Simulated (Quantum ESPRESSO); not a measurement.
## Projected density of states of magnetic MoPO5

Aim: the densities of states of MoPO5 in the lowest state of several starts.

Calculated with Quantum ESPRESSO 7.5; PBE with U = 2 eV on Mo d (ortho-atomic projectors); plane waves with GBRV 1.5 PBE potentials, no spin-orbit coupling.

**1. The structure**

The structure is tetragonal, space group P4/n (No. 85). Conventional cell: a = 6.206 Å, b = 6.206 Å, c = 4.214 Å, α = 90.00°, β = 90.00°, γ = 90.00°. Nearest to Mo lie 5 O at 1.68 to 1.98 Å. Nearest to P lie 4 O at 1.53 Å. Nearest to O lie 1 P at 1.53 Å and 1 Mo at 1.98 Å. O has 1 Mo at 1.68 Å nearest. Farther neighbours and most contacts between anions are not listed.

Coordinates:

```cif
data_structure
_symmetry_space_group_name_H-M 'P4/n:1'
_symmetry_Int_Tables_number 85
_cell_length_a 6.2061
_cell_length_b 6.2061
_cell_length_c 4.2142
_cell_angle_alpha 90.000
_cell_angle_beta 90.000
_cell_angle_gamma 90.000
_cell_volume 162.31
loop_
_atom_site_label
_atom_site_type_symbol
_atom_site_symmetry_multiplicity
_atom_site_Wyckoff_symbol
_atom_site_fract_x
_atom_site_fract_y
_atom_site_fract_z
_atom_site_occupancy
Mo1 Mo 2 c 0.00000 0.50000 0.80537 1
P1 P 2 b 0.50000 0.50000 0.50000 1
O1 O 8 g 0.69291 0.55586 0.70942 1
O2 O 2 c 0.50000 0.00000 0.79686 1
```

The cell comes from Materials Project 2023-11-01, a database of computed structures, and need not be the stable phase.

**2. Ground-state run**

This state came out lowest in a comparison of starts that is told elsewhere.

pw.in

```
&CONTROL
  calculation = 'scf'
  prefix = 'pwscf'
  outdir = './tmp'
  pseudo_dir = './pseudo'
  disk_io = 'low'
/
&SYSTEM
  ibrav = 0
  celldm(1) = 8
  nat = 14
  ntyp = 4
  ecutwfc = 40
  ecutrho = 280
  nbnd = 69
  occupations = 'smearing'
  smearing = 'fd'
  degauss = 0.00734986
  nspin = 2
  starting_magnetization(1) = 0.1429
  starting_magnetization(2) = -0.1429
  starting_magnetization(3) = 0
  starting_magnetization(4) = 0
/
&ELECTRONS
  conv_thr = 2.8d-08
  electron_maxstep = 150
  mixing_beta = 0.3
/
ATOMIC_SPECIES
Mo1    95.9500 mo_pbe_v1.uspp.F.UPF
Mo2    95.9500 mo_pbe_v1.uspp.F.UPF
P      30.9738 p_pbe_v1.5.uspp.F.UPF
O      15.9990 o_pbe_v1.2.uspp.F.UPF
CELL_PARAMETERS alat
   1.4659858720602    0.0000000000000    0.0000000000000
   0.0000000000000    1.4659858720602    0.0000000000000
   0.0000000000000    0.0000000000000    0.9954602289110
ATOMIC_POSITIONS crystal
Mo1     0.0000000000    0.5000000000    0.8053726400
Mo2     0.5000000000    0.0000000000    0.1946273600
P       0.5000000000    0.5000000000    0.5000000000
P       0.0000000000    0.0000000000    0.5000000000
O       0.6929131800    0.5558623400    0.7094239900
O       0.0558623400    0.8070868200    0.7094239900
O       0.9441376600    0.1929131800    0.7094239900
O       0.3070868200    0.4441376600    0.7094239900
O       0.5000000000    0.0000000000    0.7968613400
O       0.0000000000    0.5000000000    0.2031386600
O       0.1929131800    0.0558623400    0.2905760100
O       0.5558623400    0.3070868200    0.2905760100
O       0.4441376600    0.6929131800    0.2905760100
O       0.8070868200    0.9441376600    0.2905760100
K_POINTS automatic
6 6 6 0 0 0
HUBBARD {ortho-atomic}
U Mo1-4d 2.0000
U Mo2-4d 2.0000
```

Command:

```sh
OMP_NUM_THREADS=1 mpirun -n 4 pw.x -nk 4 -in pw.in > pw.out
```

The program printed:

```text
Program PWSCF v.7.5 starts

     Message from routine setup:
     using ibrav=0 with symmetry is DISCOURAGED, use correct ibrav instead

     K-points division:     npool     =       4
     Subspace diagonalization in iterative solution of the eigenvalue problem:

     bravais-lattice index     =            0
     lattice parameter (alat)  =       8.0000  a.u.
     unit-cell volume          =    1095.3513 (a.u.)^3
     number of atoms/cell      =           14
     number of atomic types    =            4
     number of electrons       =        98.00
     number of Kohn-Sham states=           69
     kinetic-energy cutoff     =      40.0000  Ry
     charge density cutoff     =     280.0000  Ry
     scf convergence threshold =      2.8E-08
     mixing beta               =       0.3000
     number of iterations used =            8  plain     mixing
     Exchange-correlation= SLA  PW   PBE  PBE
                           (   1   4   3   4   0   0   0)
     Hubbard projectors: ortho-atomic
     Hubbard parameters of DFT+U (Dudarev formulation) in eV:
     U(Mo1-4d) =  2.0000
     U(Mo2-4d) =  2.0000

     Internal variables: lda_plus_u =T, lda_plus_u_kind = 0

     Internal variables: orbital_resolved =F, hub_pot_fix =F, apply_U = F

     celldm(1)=   8.000000  celldm(2)=   0.000000  celldm(3)=   0.000000
     celldm(4)=   0.000000  celldm(5)=   0.000000  celldm(6)=   0.000000

     crystal axes: (cart. coord. in units of alat)
               a(1) = (   1.465986   0.000000   0.000000 )
               a(2) = (   0.000000   1.465986   0.000000 )
               a(3) = (   0.000000   0.000000   0.995460 )

     reciprocal axes: (cart. coord. in units 2 pi/alat)
               b(1) = (  0.682135  0.000000  0.000000 )
               b(2) = (  0.000000  0.682135  0.000000 )
               b(3) = (  0.000000  0.000000  1.004560 )

     PseudoPot. # 1 for Mo read from file:
     mo_pbe_v1.uspp.F.UPF
     Pseudo is Ultrasoft + core correction, Zval = 14.0

     PseudoPot. # 2 for Mo read from file:
     mo_pbe_v1.uspp.F.UPF
     Pseudo is Ultrasoft + core correction, Zval = 14.0

     PseudoPot. # 3 for P  read from file:
     p_pbe_v1.5.uspp.F.UPF
     Pseudo is Ultrasoft + core correction, Zval =  5.0

     PseudoPot. # 4 for O  read from file:
     o_pbe_v1.2.uspp.F.UPF
     Pseudo is Ultrasoft + core correction, Zval =  6.0

     atomic species   valence    mass     pseudopotential
     Mo1              14.00    95.95000     Mo( 1.00)
     Mo2              14.00    95.95000     Mo( 1.00)
     P                 5.00    30.97380     P ( 1.00)
     O                 6.00    15.99900     O ( 1.00)

     Starting magnetic structure
     atomic species   magnetization
     Mo1             0.143
     Mo2            -0.143
     P               0.000
     O               0.000

      4 Sym. Ops. (no inversion) found ( 2 have fractional translation)

   Cartesian axes

     site n.     atom                  positions (alat units)
         1        Mo1    tau(   1) = (   0.0000000   0.7329929   0.8017164  )
         2        Mo2    tau(   2) = (   0.7329929   0.0000000   0.1937438  )
         3        P      tau(   3) = (   0.7329929   0.7329929   0.4977301  )
         4        P      tau(   4) = (   0.0000000   0.0000000   0.4977301  )
         5        O      tau(   5) = (   1.0158009   0.8148863   0.7062034  )
         6        O      tau(   6) = (   0.0818934   1.1831779   0.7062034  )
         7        O      tau(   7) = (   1.3840925   0.2828080   0.7062034  )
         8        O      tau(   8) = (   0.4501849   0.6510995   0.7062034  )
         9        O      tau(   9) = (   0.7329929   0.0000000   0.7932438  )
        10        O      tau(  10) = (   0.0000000   0.7329929   0.2022165  )
        11        O      tau(  11) = (   0.2828080   0.0818934   0.2892569  )
        12        O      tau(  12) = (   0.8148863   0.4501849   0.2892569  )
        13        O      tau(  13) = (   0.6510995   1.0158009   0.2892569  )
        14        O      tau(  14) = (   1.1831779   1.3840925   0.2892569  )

     number of k points=    44  Fermi-Dirac smearing, width (Ry)=  0.0073
                       cart. coord. in units 2pi/alat
        k(    1) = (   0.0000000   0.0000000   0.0000000), wk =   0.0046296
        k(    2) = (   0.0000000   0.0000000   0.1674267), wk =   0.0092593
        k(    3) = (   0.0000000   0.0000000   0.3348535), wk =   0.0092593
        k(    4) = (   0.0000000   0.0000000  -0.5022802), wk =   0.0046296
        k(    5) = (   0.0000000   0.1136891   0.0000000), wk =   0.0185185
        [... 39 further k-points ...]

     Dense  grid:    86559 G-vectors     FFT dimensions: (  64,  64,  45)

     Smooth grid:    37485 G-vectors     FFT dimensions: (  48,  48,  36)

     Check: negative core charge=   -0.000003
     Generating pointlists ...
     new r_m :   0.1633 (alat units)  1.3067 (a.u.) for type    1
     new r_m :   0.1633 (alat units)  1.3067 (a.u.) for type    2
     new r_m :   0.1488 (alat units)  1.1905 (a.u.) for type    3
     new r_m :   0.1488 (alat units)  1.1905 (a.u.) for type    4

     Initial potential from superposition of free atoms

     starting charge      97.9975, renormalised to      98.0000

     STARTING HUBBARD OCCUPATIONS:

     =================== HUBBARD OCCUPATIONS ===================
     ------------------------ ATOM    1 ------------------------
     Tr[ns(  1)] (up, down, total) =   4.00000  0.00000  4.00000
     Atomic magnetic moment for atom   1 =   4.00000
     [... lines left out ...]
     ------------------------ ATOM    2 ------------------------
     Tr[ns(  2)] (up, down, total) =   0.00000  4.00000  4.00000
     Atomic magnetic moment for atom   2 =  -4.00000
     [... lines left out ...]
     Number of occupied Hubbard levels =    8.0000

     Atomic wfc used for Hubbard projectors are orthogonalized

     Starting wfcs are   74 randomized atomic wfcs

     Self-consistent Calculation

     iteration #  1     ecut=    40.00 Ry     beta= 0.30
     Davidson diagonalization with overlap
     ethr =  1.00E-02,  avg # of iterations =  3.8

     =================== HUBBARD OCCUPATIONS ===================
     ------------------------ ATOM    1 ------------------------
     Tr[ns(  1)] (up, down, total) =   2.05308  0.86185  2.91493
     Atomic magnetic moment for atom   1 =   1.19123
     [... lines left out ...]
     ------------------------ ATOM    2 ------------------------
     Tr[ns(  2)] (up, down, total) =   0.86187  2.05309  2.91496
     Atomic magnetic moment for atom   2 =  -1.19123
     [... lines left out ...]
     Number of occupied Hubbard levels =    5.8299

     negative rho (up, down):  3.855E-05 3.856E-05

     total energy              =    -632.28985979 Ry
     estimated scf accuracy    <       4.35213165 Ry

     total magnetization       =    -0.00 Bohr mag/cell
     absolute magnetization    =     2.91 Bohr mag/cell

     iteration #  2     ecut=    40.00 Ry     beta= 0.30
     Davidson diagonalization with overlap
     ethr =  4.44E-03,  avg # of iterations =  2.0

     negative rho (up, down):  8.175E-05 8.177E-05

     total energy              =    -632.94081113 Ry
     estimated scf accuracy    <       0.35521013 Ry

     total magnetization       =     0.00 Bohr mag/cell
     absolute magnetization    =     2.70 Bohr mag/cell

     [... further iterations left out ...]

     iteration # 13     ecut=    40.00 Ry     beta= 0.30
     Davidson diagonalization with overlap
     ethr =  8.94E-11,  avg # of iterations =  2.1

     negative rho (up, down):  2.918E-04 2.918E-04

     total energy              =    -633.02597357 Ry
     estimated scf accuracy    <       0.00000003 Ry

     total magnetization       =    -0.00 Bohr mag/cell
     absolute magnetization    =     2.28 Bohr mag/cell

     iteration # 14     ecut=    40.00 Ry     beta= 0.30
     Davidson diagonalization with overlap
     ethr =  3.43E-11,  avg # of iterations =  2.3

     negative rho (up, down):  2.917E-04 2.917E-04

     Magnetic moment per site  (integrated on atomic sphere of radius R)
     atom   1 (R=0.163)  charge=  7.4016  magn=  0.3957
     atom   2 (R=0.163)  charge=  7.4016  magn= -0.3957
     atom   3 (R=0.149)  charge=  0.8497  magn= -0.0000
     atom   4 (R=0.149)  charge=  0.8497  magn= -0.0000
     atom   5 (R=0.149)  charge=  4.2612  magn=  0.0153
     atom   6 (R=0.149)  charge=  4.2612  magn=  0.0153
     atom   7 (R=0.149)  charge=  4.2612  magn=  0.0153
     atom   8 (R=0.149)  charge=  4.2612  magn=  0.0153
     atom   9 (R=0.149)  charge=  4.1660  magn=  0.0495
     atom  10 (R=0.149)  charge=  4.1660  magn= -0.0495
     atom  11 (R=0.149)  charge=  4.2612  magn= -0.0153
     atom  12 (R=0.149)  charge=  4.2612  magn= -0.0153
     atom  13 (R=0.149)  charge=  4.2612  magn= -0.0153
     atom  14 (R=0.149)  charge=  4.2612  magn= -0.0153

     End of self-consistent calculation

     =================== HUBBARD OCCUPATIONS ===================
     ------------------------ ATOM    1 ------------------------
     Tr[ns(  1)] (up, down, total) =   2.43650  1.54347  3.97997
     Atomic magnetic moment for atom   1 =   0.89303
     [... lines left out ...]
     ------------------------ ATOM    2 ------------------------
     Tr[ns(  2)] (up, down, total) =   1.54347  2.43650  3.97997
     Atomic magnetic moment for atom   2 =  -0.89303
     [... lines left out ...]
     Number of occupied Hubbard levels =    7.9599

     [... lines left out ...]
     the Fermi energy is     8.6201 ev

!    total energy              =    -633.02597364 Ry
     estimated scf accuracy    <          3.6E-09 Ry
     smearing contrib. (-TS)   =      -0.00001722 Ry
     internal energy E=F+TS    =    -633.02595642 Ry

     The total energy is F=E-TS. E is the sum of the following terms:
     one-electron contribution =    -244.24958181 Ry
     hartree contribution      =     171.68752811 Ry
     xc contribution           =    -124.38635639 Ry
     ewald contribution        =    -436.37019715 Ry
     Hubbard energy            =       0.29265081 Ry

     total magnetization       =     0.00 Bohr mag/cell
     absolute magnetization    =     2.28 Bohr mag/cell

     convergence has been achieved in  14 iterations

=------------------------------------------------------------------------------=
   JOB DONE.
=------------------------------------------------------------------------------=
```

Elapsed: 5.3 min, on 4 MPI ranks of Intel Xeon at 2.70GHz, shared host; peak memory 1.4 GiB.

Spin moment in the atom's sphere by atom:

| atom | spin moment in the atom's sphere (μB) |
| --- | --- |
| Mo1 | 0.396 |
| Mo2 | -0.396 |
| P3 | 0.000 |
| P4 | 0.000 |
| O5 | 0.015 |
| O6 | 0.015 |
| O7 | 0.015 |
| O8 | 0.015 |
| O9 | 0.050 |
| O10 | -0.050 |
| O11 | -0.015 |
| O12 | -0.015 |
| O13 | -0.015 |
| O14 | -0.015 |

This step gave:

| Item | Value |
| --- | --- |
| smearing term TS | 2.34e-4 eV |
| magnetization | 0 μB |
| absolute magnetization | 2.283 μB |
| final state | antiferromagnetic |

[end of part 1 of 2]

[Logs and program files are shortened in this print: banners, set-up blocks, solver, clock and traceback lines can be left out without a mark of their own.]

[Logs are printed without paths, hosts, clocks, repeated set-up lines and the standing remarks that a program may print on its own settings, such as how far it seeks lower states.]

[Hosts, paths, dates, database ids (printed as entryN), source tags and the programs' standing remarks are cut or masked in the printed files.]

[Where a cell is said to come from a database of computed structures, the database is the Materials Project.]
